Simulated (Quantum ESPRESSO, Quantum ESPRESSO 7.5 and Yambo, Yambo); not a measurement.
# Quasiparticle gap of NaCuO2 (C2/m) in Yambo

Wanted: ground state, empty states, screening and self-energy for NaCuO2 (C2/m).

Main program and level: Quantum ESPRESSO 7.5 and Yambo 5.3.0; PBEsol and many-body steps on it, plane waves.

In doubt: a PseudoDojo file used here is known to give poor structures and forces, which bears on pressures, cells, forces and phonons.

## Step 1: The structure

It takes space group C2/m (No. 12, monoclinic). Conventional cell: a = 6.354 Å, b = 2.748 Å, c = 6.104 Å, α = 90.00°, β = 120.76°, γ = 90.00°. Na has 6 O at 2.36 to 2.39 Å nearest. Nearest to Cu lie 4 O at 1.83 Å. Nearest to O lie 2 Cu at 1.83 Å and 3 Na at 2.36 to 2.39 Å. Farther neighbours and most contacts between anions are not listed.

Geometry: measured (diffraction); atoms relaxed with PBEsol. The runs that relaxed it are not among those shown.

## Step 2: Ground state

This step: Quantum ESPRESSO 7.5; DFT, PBEsol, plane waves, norm-conserving pseudopotentials.

The ground-state density comes first.

Input file pw.in:

```
&control
  calculation = 'scf'
  prefix = 'x'
  outdir = 'o'
  pseudo_dir = 'pseudo'
/
&system
  ibrav = 0
  nat = 4
  ntyp = 3
  ecutwfc = 84.0
  nbnd = 26
  force_symmorphic = .true.
/
&electrons
  conv_thr = 1e-10
  electron_maxstep = 80
  mixing_beta = 0.5
/
ATOMIC_SPECIES
  Na 22.99 Na.upf
  Cu 63.546 Cu.upf
  O 15.999 O.upf
CELL_PARAMETERS angstrom
  3.1770268408 -1.3740000000 0.0000000000
  3.1770268408 1.3740000000 0.0000000000
  -3.1215883552 -0.0000000000 5.2458234995
ATOMIC_POSITIONS crystal
  Na 0.5000000000 0.5000000000 0.5000000000
  Cu 0.0000000000 0.0000000000 0.0000000000
  O 0.6580734477 0.6580734477 0.2235861905
  O 0.3419265523 0.3419265523 0.7764138095
K_POINTS automatic
  8 8 4 0 0 0
```

The run is started by

```bash
$ OMP_NUM_THREADS=1 mpirun -n 4 pw.x -nk 4 -in pw.in > pw.out
```

What it wrote:

```text
Program PWSCF v.7.5 starts

     This program is part of the open-source Quantum ESPRESSO suite
     for quantum simulation of materials; please cite
         "P. Giannozzi et al., J. Phys.:Condens. Matter 21 395502 (2009);
         "P. Giannozzi et al., J. Phys.:Condens. Matter 29 465901 (2017);
         "P. Giannozzi et al., J. Chem. Phys. 152 154105 (2020);
     in publications or presentations arising from this work. More details at
     Message from routine setup:
     using ibrav=0 with symmetry is DISCOURAGED, use correct ibrav instead

     G-vector sticks info

     bravais-lattice index     =            0
     lattice parameter (alat)  =       6.5411  a.u.
     unit-cell volume          =     309.0636 (a.u.)^3
     number of atoms/cell      =            4
     number of atomic types    =            3
     number of electrons       =        40.00
     number of Kohn-Sham states=           26
     kinetic-energy cutoff     =      84.0000  Ry
     charge density cutoff     =     336.0000  Ry
     scf convergence threshold =      1.0E-10
     mixing beta               =       0.5000
     number of iterations used =            8  plain     mixing
     Exchange-correlation= PBESOL
                           (   1   4  10   8   0   0   0)

     celldm(1)=   6.541121  celldm(2)=   0.000000  celldm(3)=   0.000000
     celldm(4)=   0.000000  celldm(5)=   0.000000  celldm(6)=   0.000000

     crystal axes: (cart. coord. in units of alat)
               a(1) = (   0.917841  -0.396948   0.000000 )
               a(2) = (   0.917841   0.396948   0.000000 )
               a(3) = (  -0.901825  -0.000000   1.515515 )

     reciprocal axes: (cart. coord. in units 2 pi/alat)
               b(1) = (  0.544757 -1.259611  0.324164 )
               b(2) = (  0.544757  1.259611  0.324164 )
               b(3) = ( -0.000000  0.000000  0.659842 )
     Pseudo is Norm-conserving, Zval =  9.0
     Generated using ONCVPSP code by D. R. Hamann
     Using radial grid of 2016 points,  4 beta functions with:
     Pseudo is Norm-conserving + core correction, Zval = 19.0
     Generated using ONCVPSP code by D. R. Hamann
     Using radial grid of 1492 points,  6 beta functions with:
     Pseudo is Norm-conserving + core correction, Zval =  6.0
     Generated using ONCVPSP code by D. R. Hamann
     Using radial grid of  936 points,  5 beta functions with:
     Na                9.00    22.99000     Na( 1.00)
     Cu               19.00    63.54600     Cu( 1.00)
     O                 6.00    15.99900     O ( 1.00)

      4 Sym. Ops., with inversion, found

   Cartesian axes

     site n.     atom                  positions (alat units)
         1        Na     tau(   1) = (   0.4669287   0.0000000   0.7577577  )
         2        Cu     tau(   2) = (   0.0000000   0.0000000   0.0000000  )
         3        O      tau(   3) = (   1.0063782  -0.0000000   0.3388483  )
         4        O      tau(   4) = (  -0.0725209  -0.0000000   1.1766670  )

     number of k points=    78
                       cart. coord. in units 2pi/alat
        k(    1) = (   0.0000000   0.0000000   0.0000000), wk =   0.0078125
        k(    2) = (   0.0000000   0.0000000   0.1649604), wk =   0.0156250
        k(    3) = (   0.0000000   0.0000000  -0.3299208), wk =   0.0078125
        k(    4) = (   0.0680946   0.1574514   0.0405205), wk =   0.0312500
        k(    5) = (   0.0680946   0.1574514   0.2054809), wk =   0.0312500
        k(    6) = (   0.0680946   0.1574514  -0.2894003), wk =   0.0312500
        k(    7) = (   0.0680946   0.1574514  -0.1244399), wk =   0.0312500
        k(    8) = (   0.1361891   0.3149029   0.0810409), wk =   0.0312500
        k(    9) = (   0.1361891   0.3149029   0.2460013), wk =   0.0312500
        k(   10) = (   0.1361891   0.3149029  -0.2488798), wk =   0.0312500
     [... 66 further rows ...]
        k(   77) = (  -0.5447566   0.0000000  -0.1592033), wk =   0.0156250
        k(   78) = (  -0.5447566   0.0000000  -0.6540845), wk =   0.0078125

     Dense  grid:    32101 G-vectors     FFT dimensions: (  40,  40,  72)

     Initial potential from superposition of free atoms

     starting charge      39.9933, renormalised to      40.0000
     Starting wfcs are   23 randomized atomic wfcs +    3 random wfcs

     per-process dynamical memory:    62.7 Mb

     Self-consistent Calculation

     iteration #  1     ecut=    84.00 Ry     beta= 0.50

     total energy              =    -534.56908748 Ry
     estimated scf accuracy    <       3.09733728 Ry

     iteration #  2     ecut=    84.00 Ry     beta= 0.50

     total energy              =    -535.62335313 Ry
     estimated scf accuracy    <       4.28737881 Ry

     iteration #  3     ecut=    84.00 Ry     beta= 0.50

     total energy              =    -536.05516053 Ry
     estimated scf accuracy    <       0.11627517 Ry

     iteration #  4     ecut=    84.00 Ry     beta= 0.50

     total energy              =    -536.08002054 Ry
     estimated scf accuracy    <       0.01312430 Ry

     iteration #  5     ecut=    84.00 Ry     beta= 0.50

     total energy              =    -536.08195935 Ry
     estimated scf accuracy    <       0.00109186 Ry

     iteration #  6     ecut=    84.00 Ry     beta= 0.50

     total energy              =    -536.08199618 Ry
     estimated scf accuracy    <       0.00021282 Ry

     iteration #  7     ecut=    84.00 Ry     beta= 0.50

     total energy              =    -536.08200392 Ry
     estimated scf accuracy    <       0.00002012 Ry

     iteration #  8     ecut=    84.00 Ry     beta= 0.50

     total energy              =    -536.08200989 Ry
     estimated scf accuracy    <       0.00000742 Ry

     iteration #  9     ecut=    84.00 Ry     beta= 0.50

     total energy              =    -536.08200938 Ry
     estimated scf accuracy    <       0.00000210 Ry

     iteration # 10     ecut=    84.00 Ry     beta= 0.50

     total energy              =    -536.08200977 Ry
     estimated scf accuracy    <       0.00000007 Ry

     iteration # 11     ecut=    84.00 Ry     beta= 0.50

     total energy              =    -536.08200979 Ry
     estimated scf accuracy    <          9.4E-09 Ry

     iteration # 12     ecut=    84.00 Ry     beta= 0.50

     total energy              =    -536.08200979 Ry
     estimated scf accuracy    <          2.9E-10 Ry

     iteration # 13     ecut=    84.00 Ry     beta= 0.50

     End of self-consistent calculation

          k = 0.0000 0.0000 0.0000 (  4053 PWs)   bands (ev):

  -105.6818 -63.5920 -63.5619 -62.5042 -42.5460 -14.7000 -14.5952 -14.5719
   -11.3502  -9.8412   0.7358   1.4041   3.4140   4.3666   4.7180   5.1338
     5.1394   5.3137   5.7747   6.9237   8.7577  10.8508  14.8304  16.6189
    20.9500  21.2686

          k = 0.0000 0.0000 0.1650 (  4043 PWs)   bands (ev):

  -105.6818 -63.5920 -63.5619 -62.5041 -42.5460 -14.7087 -14.5953 -14.5719
   -11.2511  -9.9622   0.9972   1.4129   3.4305   4.3669   4.7183   4.8496
     5.1701   5.2743   5.4828   6.9636   8.8020  11.4463  14.0542  17.3470
    20.4311  21.8464

          k = 0.0000 0.0000-0.3299 (  4042 PWs)   bands (ev):

  -105.6818 -63.5919 -63.5620 -62.5041 -42.5460 -14.7173 -14.5955 -14.5719
   -11.1310 -10.1039   1.3113   1.4217   3.4597   4.3442   4.4321   4.7184
     5.1557   5.2357   5.3749   6.9937   8.8455  12.3583  13.1067  17.8570
    21.0081  21.0380

          k = 0.0681 0.1575 0.0405 (  4033 PWs)   bands (ev):

     [... further k-points ...]

     highest occupied, lowest unoccupied level (ev):     6.9937    7.3898

!    total energy              =    -536.08200979 Ry
     estimated scf accuracy    <          1.8E-12 Ry

     The total energy is the sum of the following terms:
     one-electron contribution =    -385.12162462 Ry
     hartree contribution      =     207.97498122 Ry
     xc contribution           =     -76.06573770 Ry
     ewald contribution        =    -282.86962869 Ry

     convergence has been achieved in  13 iterations

     XML data file, charge density, pseudopotentials, collected wavefunctions

=------------------------------------------------------------------------------=
   JOB DONE.
=------------------------------------------------------------------------------=
```

Wall time 49 s (4 MPI ranks of Arm Neoverse V1, shared host); peak memory 0.4 GiB; 3.3 min of CPU time.

This step gave:

| Quantity | Value |
| --- | --- |
| total energy | -7293.7673 eV |
| gap | 0.3961 eV |
| k of the valence top | 0, 0, -0.5 |
| k of the conduction bottom | 0.125, -0.125, -0.5 |
| least direct gap | 0.8269 eV |

The gap is indirect, with the least direct gap 0.43 eV higher.

## Step 3: Bands along the symmetry lines

The cheap functional maps the bands first; the places of the edges decide which points the dearer methods must see.

Input file pw.in:

```
&control
  calculation = 'bands'
  prefix = 'x'
  outdir = 'o'
  pseudo_dir = 'pseudo'
/
&system
  ibrav = 0
  nat = 4
  ntyp = 3
  ecutwfc = 84.0
  nbnd = 26
  force_symmorphic = .true.
/
&electrons
  conv_thr = 1e-9
  electron_maxstep = 80
  diago_full_acc = .true.
  diago_thr_init = 5e-6
/
ATOMIC_SPECIES
  Na 22.99 Na.upf
  Cu 63.546 Cu.upf
  O 15.999 O.upf
CELL_PARAMETERS angstrom
  3.1770268408 -1.3740000000 0.0000000000
  3.1770268408 1.3740000000 0.0000000000
  -3.1215883552 -0.0000000000 5.2458234995
ATOMIC_POSITIONS crystal
  Na 0.5000000000 0.5000000000 0.5000000000
  Cu 0.0000000000 0.0000000000 0.0000000000
  O 0.6580734477 0.6580734477 0.2235861905
  O 0.3419265523 0.3419265523 0.7764138095
K_POINTS crystal
  76
  0.00000000 0.00000000 0.00000000 1
  -0.03916465 0.03916465 0.00000000 1
  -0.07832931 0.07832931 0.00000000 1
  -0.11749396 0.11749396 0.00000000 1
  -0.15665862 0.15665862 0.00000000 1
  -0.19582327 0.19582327 0.00000000 1
  -0.23498792 0.23498792 0.00000000 1
  -0.27415258 0.27415258 0.00000000 1
  -0.31331723 0.31331723 0.00000000 1
  -0.68668277 -0.31331723 0.00000000 1
  -0.66334742 -0.33665258 0.00000000 1
  -0.64001208 -0.35998792 0.00000000 1
  -0.61667673 -0.38332327 0.00000000 1
  -0.59334138 -0.40665862 0.00000000 1
  -0.57000604 -0.42999396 0.00000000 1
  -0.54667069 -0.45332931 0.00000000 1
  -0.52333535 -0.47666465 0.00000000 1
  -0.50000000 -0.50000000 0.00000000 1
  -0.43750000 -0.43750000 0.00000000 1
  -0.37500000 -0.37500000 0.00000000 1
  -0.31250000 -0.31250000 0.00000000 1
  -0.25000000 -0.25000000 0.00000000 1
  -0.18750000 -0.18750000 0.00000000 1
  -0.12500000 -0.12500000 0.00000000 1
  -0.06250000 -0.06250000 0.00000000 1
  0.00000000 0.00000000 0.00000000 1
  -0.06250000 -0.06250000 0.06250000 1
  -0.12500000 -0.12500000 0.12500000 1
  -0.18750000 -0.18750000 0.18750000 1
  -0.25000000 -0.25000000 0.25000000 1
  -0.31250000 -0.31250000 0.31250000 1
  -0.37500000 -0.37500000 0.37500000 1
  -0.43750000 -0.43750000 0.43750000 1
  -0.50000000 -0.50000000 0.50000000 1
  -0.52754824 -0.47245176 0.50000000 1
  -0.55509649 -0.44490351 0.50000000 1
  -0.58264473 -0.41735527 0.50000000 1
  -0.61019298 -0.38980702 0.50000000 1
  -0.63774122 -0.36225878 0.50000000 1
  -0.66528946 -0.33471054 0.50000000 1
  -0.69283771 -0.30716229 0.50000000 1
  -0.72038595 -0.27961405 0.50000000 1
  -0.27961405 0.27961405 0.50000000 1
  -0.24466229 0.24466229 0.50000000 1
  -0.20971054 0.20971054 0.50000000 1
  -0.17475878 0.17475878 0.50000000 1
  -0.13980703 0.13980703 0.50000000 1
  -0.10485527 0.10485527 0.50000000 1
  -0.06990351 0.06990351 0.50000000 1
  -0.03495176 0.03495176 0.50000000 1
  0.00000000 0.00000000 0.50000000 1
  0.00000000 0.00000000 0.43750000 1
  0.00000000 0.00000000 0.37500000 1
  0.00000000 0.00000000 0.31250000 1
  0.00000000 0.00000000 0.25000000 1
  0.00000000 0.00000000 0.18750000 1
  0.00000000 0.00000000 0.12500000 1
  0.00000000 0.00000000 0.06250000 1
  0.00000000 0.00000000 0.00000000 1
  -0.50000000 0.00000000 0.50000000 1
  -0.43750000 0.00000000 0.43750000 1
  -0.37500000 0.00000000 0.37500000 1
  -0.31250000 0.00000000 0.31250000 1
  -0.25000000 0.00000000 0.25000000 1
  -0.18750000 0.00000000 0.18750000 1
  -0.12500000 0.00000000 0.12500000 1
  -0.06250000 0.00000000 0.06250000 1
  0.00000000 0.00000000 0.00000000 1
  -0.06250000 0.00000000 0.00000000 1
  -0.12500000 0.00000000 0.00000000 1
  -0.18750000 0.00000000 0.00000000 1
  -0.25000000 0.00000000 0.00000000 1
  -0.31250000 0.00000000 0.00000000 1
  -0.37500000 0.00000000 0.00000000 1
  -0.43750000 0.00000000 0.00000000 1
  -0.50000000 0.00000000 -0.00000000 1
```

What it wrote:

```text
[banner, memory and clock lines left out]
Program PWSCF v.7.5 starts

     Atomic positions and unit cell read from directory:
     o/x.save/

     Message from routine setup:
     using ibrav=0 with symmetry is DISCOURAGED, use correct ibrav instead

     G-vector sticks info

     bravais-lattice index     =            0
     lattice parameter (alat)  =       6.5411  a.u.
     unit-cell volume          =     309.0636 (a.u.)^3
     number of atoms/cell      =            4
     number of atomic types    =            3
     number of electrons       =        40.00
     number of Kohn-Sham states=           26
     kinetic-energy cutoff     =      84.0000  Ry
     charge density cutoff     =     336.0000  Ry
     Exchange-correlation= PBESOL
                           (   1   4  10   8   0   0   0)

     celldm(1)=   6.541121  celldm(2)=   0.000000  celldm(3)=   0.000000
     celldm(4)=   0.000000  celldm(5)=   0.000000  celldm(6)=   0.000000

     crystal axes: (cart. coord. in units of alat)
               a(1) = (   0.917841  -0.396948   0.000000 )
               a(2) = (   0.917841   0.396948   0.000000 )
               a(3) = (  -0.901825  -0.000000   1.515515 )

     reciprocal axes: (cart. coord. in units 2 pi/alat)
               b(1) = (  0.544757 -1.259611  0.324164 )
               b(2) = (  0.544757  1.259611  0.324164 )
               b(3) = ( -0.000000  0.000000  0.659842 )
     Pseudo is Norm-conserving, Zval =  9.0
     Generated using ONCVPSP code by D. R. Hamann
     Using radial grid of 2016 points,  4 beta functions with:
     Pseudo is Norm-conserving + core correction, Zval = 19.0
     Generated using ONCVPSP code by D. R. Hamann
     Using radial grid of 1492 points,  6 beta functions with:
     Pseudo is Norm-conserving + core correction, Zval =  6.0
     Generated using ONCVPSP code by D. R. Hamann
     Using radial grid of  936 points,  5 beta functions with:
     Na                9.00    22.99000     Na( 1.00)
     Cu               19.00    63.54600     Cu( 1.00)
     O                 6.00    15.99900     O ( 1.00)

      4 Sym. Ops., with inversion, found

   Cartesian axes

     site n.     atom                  positions (alat units)
         1        Na     tau(   1) = (   0.4669287   0.0000000   0.7577577  )
         2        Cu     tau(   2) = (   0.0000000   0.0000000   0.0000000  )
         3        O      tau(   3) = (   1.0063782  -0.0000000   0.3388483  )
         4        O      tau(   4) = (  -0.0725209  -0.0000000   1.1766670  )

     number of k points=    76
                       cart. coord. in units 2pi/alat
        k(    1) = (   0.0000000   0.0000000   0.0000000), wk =   0.0263158
        k(    2) = (   0.0000000   0.0986645   0.0000000), wk =   0.0263158
        k(    3) = (   0.0000000   0.1973290   0.0000000), wk =   0.0263158
[...]
[... 64 further rows ...]
        k(   75) = (  -0.2383310   0.5510800  -0.1418216), wk =   0.0263158
        k(   76) = (  -0.2723783   0.6298057  -0.1620819), wk =   0.0263158

     Dense  grid:    32101 G-vectors     FFT dimensions: (  40,  40,  72)

     The potential is recalculated from file :
     o/x.save/charge-density

     Starting wfcs are   23 randomized atomic wfcs +    3 random wfcs

     Band Structure Calculation

     End of band structure calculation

          k = 0.0000 0.0000 0.0000 (  4053 PWs)   bands (ev):

  -105.6818 -63.5920 -63.5619 -62.5042 -42.5460 -14.7000 -14.5952 -14.5719
   -11.3502  -9.8412   0.7358   1.4041   3.4140   4.3666   4.7180   5.1338
     5.1394   5.3137   5.7747   6.9237   8.7577  10.8508  14.8304  16.6189
    20.9500  21.2686

          k = 0.0000 0.0987 0.0000 (  4035 PWs)   bands (ev):

[...]
20.9173  21.4079

          k = 0.0000 0.1973 0.0000 (  4033 PWs)   bands (ev):

[...]
20.4603  21.8051

          k = 0.0000 0.2960-0.0000 (  4005 PWs)   bands (ev):

[...]
k =-0.0000 0.4933 0.0000 (  4013 PWs)   bands (ev):

[...]
k = 0.0000 0.5920-0.0000 (  3998 PWs)   bands (ev):

[...]
k =-0.0000 0.6907-0.0000 (  4014 PWs)   bands (ev):

[...]
k =-0.0000 0.7893-0.0000 (  4008 PWs)   bands (ev):

[...]
k =-0.5448 0.4703-0.3242 (  4008 PWs)   bands (ev):

[...]
k =-0.4767-0.0000-0.2836 (  4019 PWs)   bands (ev):

[...]
k =-0.0681 0.0000 0.0007 (  4045 PWs)   bands (ev):

[...]
k =-0.1362 0.0000 0.0014 (  4029 PWs)   bands (ev):

[...]
k =-0.4767-0.0000 0.0050 (  3990 PWs)   bands (ev):

[...]
k = 0.0000 0.0000 0.0000 (  4053 PWs)   bands (ev):

[...]
k =-0.0681 0.1575 0.0420 (  4039 PWs)   bands (ev):

[...]
k =-0.0340 0.0787 0.0210 (  4038 PWs)   bands (ev):

[...]
k = 0.0000 0.0000 0.0000 (  4053 PWs)   bands (ev):

[...]
k =-0.2383 0.5511-0.1418 (  3997 PWs)   bands (ev):

[...]
18.3579  19.9663

          k =-0.2724 0.6298-0.1621 (  4004 PWs)   bands (ev):

[...]
-10.1974  -9.7974   0.9289   2.7536   2.7612   2.7924   3.3745   4.5460
     4.5617   5.4473   5.6227   6.9510   8.0922  13.9702  16.4249  16.8842
    18.0151  20.1065

     XML data file, pseudopotentials, collected wavefunctions
```

It took 9.2 s on 4 MPI ranks; peak memory 0.25 GiB; 37 s of CPU time.

This step gave:

```yaml
gap: 0.3669 eV
k_of_the_valence_top: 0, 0, 0.5
k_of_the_conduction_bottom: -0.1398, 0.1398, 0.5
least_direct_gap: 0.8086 eV
```

The gap is 0.367 eV, −0.029 eV from the run before at this level.

The electronic bands at the labelled points (eV, zero at the top of the highest filled band):

| point | band 17 | band 18 | band 19 | band 20 | band 21 | band 22 | band 23 | band 24 |
| --- | --- | --- | --- | --- | --- | --- | --- | --- |
| Γ | -1.85 | -1.68 | -1.22 | -0.07 | 1.76 | 3.86 | 7.84 | 9.63 |
| halfway | -2.08 | -1.74 | -0.75 | -0.30 | 1.09 | 6.44 | 9.14 | 9.49 |
| C | -1.92 | -1.55 | -0.99 | -0.66 | 0.83 | 7.35 | 9.67 | 10.37 |
| jump to C2 | -1.92 | -1.55 | -0.99 | -0.66 | 0.83 | 7.35 | 9.67 | 10.37 |
| halfway | -1.67 | -1.49 | -1.27 | -0.49 | 0.87 | 6.95 | 9.13 | 10.37 |
| Y2 | -2.00 | -1.87 | -1.18 | -0.28 | 1.80 | 6.70 | 8.85 | 9.68 |
| halfway | -1.94 | -1.78 | -1.10 | -0.25 | 1.79 | 5.59 | 7.83 | 10.68 |
| Γ | -1.85 | -1.68 | -1.22 | -0.07 | 1.76 | 3.86 | 7.84 | 9.63 |
| halfway | -1.74 | -1.47 | -1.19 | -0.30 | 1.75 | 5.27 | 8.50 | 9.30 |
| M2 | -1.82 | -1.40 | -1.14 | -0.39 | 1.74 | 6.78 | 8.11 | 8.81 |
| halfway | -1.54 | -1.47 | -1.37 | -0.57 | 1.01 | 7.02 | 9.34 | 9.52 |
| D | -2.29 | -1.71 | -1.00 | -0.39 | 1.17 | 7.41 | 9.35 | 10.66 |
| jump to D2 | -2.29 | -1.71 | -1.00 | -0.39 | 1.17 | 7.41 | 9.35 | 10.66 |
| halfway | -2.08 | -1.37 | -0.54 | -0.53 | 0.37 | 6.84 | 7.63 | 11.20 |
| A | -1.84 | -1.76 | -1.62 | 0.00 | 1.85 | 5.36 | 6.11 | 10.86 |
| halfway | -1.82 | -1.72 | -1.51 | -0.03 | 1.81 | 4.45 | 7.06 | 10.35 |
| Γ | -1.85 | -1.68 | -1.22 | -0.07 | 1.76 | 3.86 | 7.84 | 9.63 |
| jump to L2 | -2.44 | -1.57 | -1.33 | -0.05 | 1.16 | 6.70 | 9.25 | 10.97 |
| halfway | -1.89 | -1.60 | -0.65 | -0.56 | 0.98 | 5.91 | 8.99 | 9.64 |
| Γ | -1.85 | -1.68 | -1.22 | -0.07 | 1.76 | 3.86 | 7.84 | 9.63 |
| halfway | -1.93 | -1.53 | -0.66 | -0.57 | 0.92 | 6.01 | 8.55 | 10.30 |
| V2 | -2.43 | -1.55 | -1.37 | -0.04 | 1.10 | 6.98 | 9.43 | 9.89 |

(Part 1 of 3 ends here.)

[Paths, hosts, dates, memory and timing lines, banners, echoed tables and standing remarks are left out of the program output.]

[Logs are printed without paths, hosts, clocks, repeated set-up lines and the standing remarks that a program may print on its own settings, such as how far it seeks lower states.]

[Runs of the session that timed out or met a known fault of the program may be left out.]

[Hosts, paths, dates, database ids (printed as entryN), source tags and the programs' standing remarks are cut or masked in the printed files.]
